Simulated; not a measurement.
# A convergence test on BaZrS3 (Pnma): k mesh of the density

Aim: see how gap, energy and time of BaZrS3 (Pnma) follow the k mesh of the density.

Method: DFT, PBE, plane waves, PAW.

## (1) Starting point

Symmetry: Pnma, No. 62, orthorhombic system. The conventional cell has a = 7.046 Å, b = 9.975 Å, c = 7.062 Å, α = 90.00°, β = 90.00°, γ = 90.00°. Ba has 10 S at 3.14 to 3.96 Å nearest. Zr has 6 S at 2.54 to 2.55 Å nearest. S has 2 Zr at 2.54 Å and 4 Ba at 3.14 to 3.96 Å nearest. S has 2 Zr at 2.54 to 2.55 Å and 3 Ba at 3.15 to 3.44 Å nearest. Farther neighbours and most contacts between anions are not listed.

Geometry: measured lattice cell, ions relaxed with PBE; the structure entry is the Materials Project's. The runs that relaxed it are not among those shown. Spin-orbit coupling is left out unless a step names it. The default PAW set here is soft_2. Its files were made with PBE.

## (2) k mesh of the density: 2×1×2

Contents of input.yaml:

```yaml
crystal:
  lattice:
    - [7.0463, 0.0, 0.0]
    - [0.0, 9.9753, 0.0]
    - [0.0, 0.0, 7.0625]
  atoms:
    - { symbol: Ba, position: [0.0463411111, 0.25, 0.0081900975] }
    - { symbol: Ba, position: [0.4536588889, 0.75, 0.5081900975] }
    - { symbol: Ba, position: [0.5463411111, 0.25, 0.4918099025] }
    - { symbol: Ba, position: [0.9536588889, 0.75, 0.9918099025] }
    - { symbol: Zr, position: [0.0, 0.0, 0.5] }
    - { symbol: Zr, position: [0.5, 0.0, 0.0] }
    - { symbol: Zr, position: [0.5, 0.5, 0.0] }
    - { symbol: Zr, position: [0.0, 0.5, 0.5] }
    - { symbol: S, position: [0.9943131868, 0.25, 0.5668202799] }
    - { symbol: S, position: [0.5056868132, 0.75, 0.0668202799] }
    - { symbol: S, position: [0.4943131868, 0.25, 0.9331797201] }
    - { symbol: S, position: [0.0056868132, 0.75, 0.4331797201] }
    - { symbol: S, position: [0.2103260493, 0.9653440677, 0.7886856955] }
    - { symbol: S, position: [0.2896739507, 0.0346559323, 0.2886856955] }
    - { symbol: S, position: [0.7103260493, 0.5346559323, 0.7113143045] }
    - { symbol: S, position: [0.7896739507, 0.4653440677, 0.2113143045] }
    - { symbol: S, position: [0.7896739507, 0.0346559323, 0.2113143045] }
    - { symbol: S, position: [0.7103260493, 0.9653440677, 0.7113143045] }
    - { symbol: S, position: [0.2896739507, 0.4653440677, 0.2886856955] }
    - { symbol: S, position: [0.2103260493, 0.5346559323, 0.7886856955] }
kpoints:
  mp_grid: { grid: [2, 1, 2] }
  band_path:
    path:
      - [0.0, 0.0, 0.0]
      - [0.5, 0.0, 0.0]
      - [0.5, 0.5, 0.0]
      - [0.0, 0.5, 0.0]
      - [0.0, 0.0, 0.5]
      - [0.5, 0.0, 0.5]
      - [0.5, 0.5, 0.5]
      - [0.0, 0.5, 0.5]
    npoints: 1
hamiltonian:
  xc: pbe
scf:
  occupations: { method: fixed }
  n_extra_bands: 10
output:
  eigenvalues: true
```

Run with:

```
dft run input.yaml --threads 3 --pin off --max-ram 92160MiB --backend cuda --events-out ev --progress --plain --runs-dir out --devices 1 --max-vram 13GiB
```

Numbers of over 12 decimals in the logs are rounded to 6 here.

Log:

```text
scf.n_extra_bands = 10 over 80 filled bands (N_el = 160.0): the run solves 90 bands
GPUs: using 1 of 1 available (devices: 1).
Engine: dft, x86_64-unknown-linux-gnu
Pseudopotentials: kind: paw
Pseudopotential: Ba, paw, valence charge 10, recommended cutoff 420 eV (normal), Ba.paw
Pseudopotential: Zr, paw, valence charge 12, recommended cutoff 420 eV (normal), Zr.paw
Pseudopotential: S, paw, valence charge 6, recommended cutoff 420 eV (normal), S.paw
Functional definition: PBE
  parameter kappa = 0.804
  parameter beta = 0.066725
  exchange = pbe_x(kappa = kappa, mu = beta*pi^2/3)
  correlation = pbe_c(beta = beta)
concurrent solve slots: 2 of 3 are kept, ahead of what memory takes: no pass of the eigensolver takes more rounds on 2
device memory: the entry about to start is reckoned to put 4.7 GiB on a device that reports 48.6 GiB free (of which the cap on the GPU budget leaves the run 13.0 GiB)
GPU FFT provider: cuFFT
GPU libraries: cuBLAS 13.8.2, cuFFT 12.4.0, cuSOLVER 12.3.4
Crystal: 20 atoms, lattice volume = 496.416 Å³
Basis set: ecut = 420 eV, 9753 PW (Γ)
Bands: 90, of which v1, the nominal top of the filled ones, is band 80 counted from 1 (79 counted from 0)
Symmetry: 8 space group operations
Space group: Pnma (ITA 62), of the structure as read, at distance tolerance 7.9e-5 Å
k-points: 4
Non-local potential: Ba, projectors of the file, l = 0: 3, l = 1: 2, l = 2: 2, l = 3: 2
Non-local potential: Zr, projectors of the file, l = 0: 3, l = 1: 2, l = 2: 2, l = 3: 2
Non-local potential: S, projectors of the file, l = 0: 2, l = 1: 2, l = 2: 2
PAW form: soft (Blöchl's): semilocal exchange-correlation on the pseudo side does not see the compensation charge
PAW one-centre angular grid: Ba, 194 points (default); XC on 64 Gauss nodes
PAW one-centre angular grid: Zr, 590 points (default); XC on 64 Gauss nodes
PAW one-centre angular grid: S, 110 points (default); XC on 64 Gauss nodes
Initial density: superposition of atomic densities (neutral atoms: chi_scale 0, normalization atom), corrected by the library's trained network
Initial wavefunctions: pseudopotential atomic-orbital guess
GPU buffer pool allocated for 165888 grid points (all kernels)
GPU transforms: local potential and band sums: pruned to the plane-wave sphere, on 48×72×48
Functional: x = pbe(κ = 0.804, μ = 0.219515), c = pbe(β = 0.066725)
SCF iter   1: F=—  HF=-51394.498479 eV  |F-HF|=—  |Δ(HF+E_count)|=         —  Δρ=2.56e-3  dr2=5.42e-2  ethr=1.77e-3  ⟨swp⟩=4.8  Hψ=1347  notcnv=0  defer=27
preconditioner: auto → Resta (q_TF=auto, 2.259 Å⁻¹)  ε∞=6.1  [insulator: Δε(μ)=0.973 eV  Ē_g=8.051 eV  n_scr=98 (ndim 8)  ℏωp=18.3 eV  f_vac=0.000  ε∞_Penn≈6.1]
SCF iter   2: F=—  HF=-51394.488585 eV  |F-HF|=—  |Δ(HF+E_count)|=   9.89e-3  Δρ=1.24e-3  dr2=9.08e-3  ethr=3.38e-5  ⟨swp⟩=2.5  Hψ=757  notcnv=0  defer=32
SCF iter   3: F=—  HF=-51394.488111 eV  |F-HF|=—  |Δ(HF+E_count)|=   4.73e-4  Δρ=4.27e-4  dr2=1.20e-3  ethr=5.68e-6  ⟨swp⟩=2.0  Hψ=575  notcnv=0  defer=32
SCF iter   4: F=—  HF=-51394.488143 eV  |F-HF|=—  |Δ(HF+E_count)|=   3.14e-5  Δρ=9.76e-5  dr2=1.20e-4  ethr=7.48e-7  ⟨swp⟩=2.0  Hψ=481  notcnv=0  defer=31
SCF iter   5: F=—  HF=-51394.488311 eV  |F-HF|=—  |Δ(HF+E_count)|=   1.68e-4  Δρ=4.24e-5  dr2=1.47e-5  ethr=7.51e-8  ⟨swp⟩=2.0  Hψ=624  notcnv=0  defer=18
SCF iter   6: F=—  HF=-51394.488576 eV  |F-HF|=—  |Δ(HF+E_count)|=   2.65e-4  Δρ=9.26e-6  dr2=6.55e-7  ethr=9.18e-9  ⟨swp⟩=2.0  Hψ=627  notcnv=0  defer=18
SCF iter   7: F=-51394.488577 eV  HF=-51394.488577 eV  |F-HF|=4.15e-8  |Δ(HF+E_count)|=   5.25e-7  Δρ=2.69e-6  dr2=4.87e-8  ethr=6.25e-11  ⟨swp⟩=12.0  Hψ=1773  notcnv=0
SCF 1 converged in 7 iterations: F = -51394.488577 eV  dr2 = 4.87e-8
[...]
device memory: the entry about to start is reckoned to put 4.4 GiB on a device that reports 47.5 GiB free (of which the cap on the GPU budget leaves the run 13.0 GiB)
NSCF: frozen V_eff on 8 k-points
SCF converged after 7 iterations
Free energy (F): -51394.488577 eV
Harris-Foulkes:  -51394.488577 eV  (|F-HF|=4.15e-8)
Internal energy: -51394.488577 eV  (E = F + TS)
E sigma→0 (E₀):  -51394.488577 eV
Fermi energy:    7.475794 eV
--- Per-component energies (eV) ---
  E_band       = -745.033951
  E_kinetic    = 3300.219438
  E_local      = -6045.476831  (includes V_loc(G=0)·N_el)
  E_nonlocal   = 875.734465
  E_hartree    = 2007.922860
  E_xc         = -2497.747553
  E_vxc        = -2372.677425  (∫ρ·V_xc dr)
  E_paw        = -39919.241065  (= ΣΔE_a)
  E_vpaw       = -518.679076  (= ΣTr[D̂ρ^β])
  E_aug_tail   = 0.000108  (compensation charges beyond the density's cutoff)
  E_ewald      = -9115.899999
  E_smearing   = -0.000000  (= −TS)
  E_closure    = 0.000000  (closes the sum)
  Σ components = -51394.488577   (vs F -51394.488577, Δ=0.00e0)
--- Band table (eV) ---
  k-point 0: bands = [... 76 lower, 7.2465, 7.3439, 7.4306, 7.4758, 8.4208, 8.4693, 8.5492, 8.6640, ... 6 higher]
  k-point 1: bands = [... 76 lower, 6.9655, 6.9655, 7.1625, 7.1625, 9.4837, 9.4837, 9.5531, 9.5531, ... 6 higher]
  k-point 2: bands = [... 76 lower, 6.8895, 6.8895, 7.1772, 7.1772, 9.4224, 9.4224, 9.5781, 9.5781, ... 6 higher]
  k-point 3: bands = [... 76 lower, 7.0989, 7.0989, 7.3835, 7.3835, 8.5181, 8.5181, 9.8421, 9.8421, ... 6 higher]
```

It took 7 s on 1 × NVIDIA H100 80GB HBM3 (shared by 6 runs) with 3 threads of AMD EPYC 7R13 (Zen 3), shared host; peak memory 1 GiB; 5.5 s of CPU time.

This step gave:

| Item | Value |
| --- | --- |
| gap | 0.9451 eV |
| valence top at | Γ |
| conduction bottom at | Γ |
| least direct gap | 0.9451 eV |

The gap is direct, at Γ.

## (3) k mesh of the density: 2×2×2

input.yaml, as its differences from that of step 2:

```diff
@@ -27,3 +27,3 @@
 kpoints:
-  mp_grid: { grid: [2, 1, 2] }
+  mp_grid: { grid: [2, 2, 2] }
   band_path:
```

Log:

```text
[...]
GPUs: using 1 of 1 available (devices: 1).
[...]
GPU FFT provider: cuFFT
GPU libraries: cuBLAS 13.8.2, cuFFT 12.4.0, cuSOLVER 12.3.4
Crystal: 20 atoms, lattice volume = 496.416 Å³
Basis set: ecut = 420 eV, 9753 PW (Γ)
Bands: 90, of which v1, the nominal top of the filled ones, is band 80 counted from 1 (79 counted from 0)
[... 1 set-up line as in the run before ...]
[...]
k-points: 8
[...]
--- Band table (eV; the first three rows and the last of 8) ---
  k-point 0: bands = [... 76 lower, 7.2541, 7.3457, 7.4207, 7.4865, 8.4560, 8.5120, 8.5916, 8.7096, ... 6 higher]
  k-point 1: bands = [... 76 lower, 6.9666, 6.9666, 7.1816, 7.1816, 9.5204, 9.5204, 9.5933, 9.5933, ... 6 higher]
  k-point 2: bands = [... 76 lower, 7.2250, 7.2250, 7.2459, 7.2459, 8.6122, 8.6122, 9.4730, 9.4730, ... 6 higher]
  k-point 7: bands = [... 76 lower, 7.0675, 7.0675, 7.0675, 7.0675, 9.5878, 9.5878, 9.5878, 9.5878, ... 6 higher]
[key lines of the parts left out:]
SCF converged after 6 iterations
Free energy (F): -51395.109945 eV
Fermi energy:    7.486508 eV
```

It took 9 s on 1 × NVIDIA H100 80GB HBM3 (shared by 6 runs) with 3 threads; peak memory 1 GiB; 7.2 s of CPU time.

Numbers from this step:

| Item | Value |
| --- | --- |
| gap | 0.9695 eV |
| valence top at | Γ |
| conduction bottom at | Γ |
| least direct gap | 0.9695 eV |

The gap is 0.969 eV, +0.024 eV from the run before at this level.

## (4) k mesh of the density: 4×2×4 (the default)

input.yaml, as its differences from that of step 3:

```diff
@@ -27,14 +27,10 @@
 kpoints:
-  mp_grid: { grid: [2, 2, 2] }
+  mp_grid: { grid: [4, 2, 4] }
   band_path:
     path:
-      - [0.0, 0.0, 0.0]
-      - [0.5, 0.0, 0.0]
-      - [0.5, 0.5, 0.0]
-      - [0.0, 0.5, 0.0]
-      - [0.0, 0.0, 0.5]
-      - [0.5, 0.0, 0.5]
-      - [0.5, 0.5, 0.5]
-      - [0.0, 0.5, 0.5]
-    npoints: 1
+      - [[0.0, 0.0, 0.0], [0.5, 0.0, 0.0], [0.5, 0.5, 0.0], [0.0, 0.5, 0.0], [0.0, 0.0, 0.0], [0.0, 0.0, 0.5], [0.5, 0.0, 0.5], [0.5, 0.5, 0.5], [0.0, 0.5, 0.5], [0.0, 0.0, 0.5]]
+      - [[0.5, 0.0, 0.0], [0.5, 0.0, 0.5]]
+      - [[0.0, 0.5, 0.0], [0.0, 0.5, 0.5]]
+      - [[0.5, 0.5, 0.0], [0.5, 0.5, 0.5]]
+    npoints: 10
 hamiltonian:
@@ -42,3 +38,3 @@
 scf:
-  occupations: { method: fixed }
+  occupations: { method: fermi_dirac, width: 0.02 }
   n_extra_bands: 10
@@ -46 +42,5 @@
   eigenvalues: true
+  write_density: true
+  write_potential: true
+  elf: true
+  volumetric_format: npy
```

Log:

```text
[...]
GPUs: using 1 of 1 available (devices: 1).
[...]
GPU FFT provider: cuFFT
GPU libraries: cuBLAS 13.8.2, cuFFT 12.4.0, cuSOLVER 12.3.4
Crystal: 20 atoms, lattice volume = 496.416 Å³
Basis set: ecut = 420 eV, 9753 PW (Γ)
Bands: 90, of which v1, the nominal top of the filled ones, is band 80 counted from 1 (79 counted from 0)
[... 1 set-up line as in the run before ...]
[...]
k-points: 18 of 32
[...]
--- Band table (eV; the first three rows and the last of 18) ---
  k-point 0: bands = [... 76 lower, 7.2397, 7.3341, 7.4121, 7.4735, 8.4770, 8.5289, 8.6103, 8.7298, ... 6 higher]
  k-point 1: bands = [... 76 lower, 7.1356, 7.2181, 7.2688, 7.2770, 8.8580, 8.8846, 9.0545, 9.1924, ... 6 higher]
  k-point 2: bands = [... 76 lower, 6.9564, 6.9564, 7.1658, 7.1658, 9.5361, 9.5361, 9.6065, 9.6065, ... 6 higher]
  k-point 17: bands = [... 76 lower, 7.0613, 7.0613, 7.0613, 7.0613, 9.6066, 9.6066, 9.6066, 9.6066, ... 6 higher]
[key lines of the parts left out:]
SCF converged after 6 iterations
Free energy (F): -51395.374408 eV
Fermi energy:    7.973958 eV
```

Wall time 15 s (1 × NVIDIA H100 80GB HBM3 (shared by 6 runs) with 3 threads); peak memory 1.3 GiB; 21 s of CPU time.

This step gave:

* gap: 1.003 eV
* valence top at: Γ
* conduction bottom at: Γ
* least direct gap: 1.003 eV

The gap is 1.003 eV, +0.034 eV from the run before at this level.

## (5) k mesh of the density: 6×4×6

input.yaml, as its differences from that of step 4:

```diff
@@ -27,10 +27,14 @@
 kpoints:
-  mp_grid: { grid: [4, 2, 4] }
+  mp_grid: { grid: [6, 4, 6] }
   band_path:
     path:
-      - [[0.0, 0.0, 0.0], [0.5, 0.0, 0.0], [0.5, 0.5, 0.0], [0.0, 0.5, 0.0], [0.0, 0.0, 0.0], [0.0, 0.0, 0.5], [0.5, 0.0, 0.5], [0.5, 0.5, 0.5], [0.0, 0.5, 0.5], [0.0, 0.0, 0.5]]
-      - [[0.5, 0.0, 0.0], [0.5, 0.0, 0.5]]
-      - [[0.0, 0.5, 0.0], [0.0, 0.5, 0.5]]
-      - [[0.5, 0.5, 0.0], [0.5, 0.5, 0.5]]
-    npoints: 10
+      - [0.0, 0.0, 0.0]
+      - [0.5, 0.0, 0.0]
+      - [0.5, 0.5, 0.0]
+      - [0.0, 0.5, 0.0]
+      - [0.0, 0.0, 0.5]
+      - [0.5, 0.0, 0.5]
+      - [0.5, 0.5, 0.5]
+      - [0.0, 0.5, 0.5]
+    npoints: 1
 hamiltonian:
@@ -38,3 +42,3 @@
 scf:
-  occupations: { method: fermi_dirac, width: 0.02 }
+  occupations: { method: fixed }
   n_extra_bands: 10
```

Log:

```text
[...]
GPUs: using 1 of 1 available (devices: 1).
[...]
GPU FFT provider: cuFFT
GPU libraries: cuBLAS 13.8.2, cuFFT 12.4.0, cuSOLVER 12.3.4
Crystal: 20 atoms, lattice volume = 496.416 Å³
Basis set: ecut = 420 eV, 9753 PW (Γ)
Bands: 90, of which v1, the nominal top of the filled ones, is band 80 counted from 1 (79 counted from 0)
[... 1 set-up line as in the run before ...]
[...]
k-points: 48 of 144
[...]
--- Band table (eV; the first three rows and the last of 48) ---
  k-point 0: bands = [... 76 lower, 7.2388, 7.3329, 7.4107, 7.4726, 8.4811, 8.5329, 8.6143, 8.7343, ... 6 higher]
  k-point 1: bands = [... 76 lower, 7.1694, 7.2594, 7.3218, 7.3506, 8.6700, 8.7063, 8.8378, 8.9654, ... 6 higher]
  k-point 2: bands = [... 76 lower, 7.0781, 7.1889, 7.2073, 7.2289, 9.0844, 9.1100, 9.3082, 9.4536, ... 6 higher]
  k-point 47: bands = [... 76 lower, 7.0591, 7.0591, 7.0591, 7.0591, 9.6095, 9.6095, 9.6095, 9.6095, ... 6 higher]
[key lines of the parts left out:]
SCF converged after 6 iterations
Free energy (F): -51395.407433 eV
Fermi energy:    7.472637 eV
```

Wall time 14 s (1 × NVIDIA H100 80GB HBM3 (shared by 6 runs) with 3 threads); peak memory 1.7 GiB.

This step gave:

```yaml
gap: 1.008 eV
valence_top_at: Γ
conduction_bottom_at: Γ
least_direct_gap: 1.008 eV
```

The gap is 1.008 eV, +0.005 eV from the run before at this level.

## (6) The series

Differences are against the last row; a negative gap means that bands overlap, and a run with a band path holds that path's time. Times are wall times on 1 × NVIDIA H100 80GB HBM3 (shared by 6 runs) with 3 threads of AMD EPYC 7R13 (Zen 3), shared host, good to a factor of about two.

```
k mesh of the density  gap (eV)  direct gap (eV)  gap error (eV)  energy error (meV/atom)  irreducible k  time
                2×1×2     0.945            0.945          −0.063                    +45.9              4   7 s
                2×2×2     0.969            0.969          −0.039                    +14.9              8   9 s
                4×2×4     1.003            1.003          −0.005                     +1.7             18  15 s
                6×4×6     1.008            1.008          +0.000                     +0.0             48  14 s
```

## (7) Outcome

| Property | Result |
| --- | --- |
| 2×1×2 | 0.945 eV |
| 2×2×2 | 0.969 eV |
| 4×2×4 | 1.003 eV |
| 6×4×6 | 1.008 eV |

What this shows: The gap holds to 0.02 eV from 4×2×4 on. At 2×1×2 the gap is off by −0.063 eV and the energy by +46 meV/atom. The gap is read over the mesh and added points near the edges, so meshes differ mainly through the density and, for a hybrid, the exchange operator.

[Paths, hosts, dates, memory and timing lines, banners, echoed tables and standing remarks are left out of the program output.]

[Logs are printed without paths, hosts, clocks, repeated set-up lines and the standing remarks that a program may print on its own settings, such as how far it seeks lower states.]

[Runs of the session that timed out or met a known fault of the program may be left out.]

[Cells called generated may have been cut or substituted from an entry of the Crystallography Open Database or the Materials Project.]

[Hosts, paths, dates, database ids (printed as entryN), source tags and the programs' standing remarks are cut or masked in the printed files.]
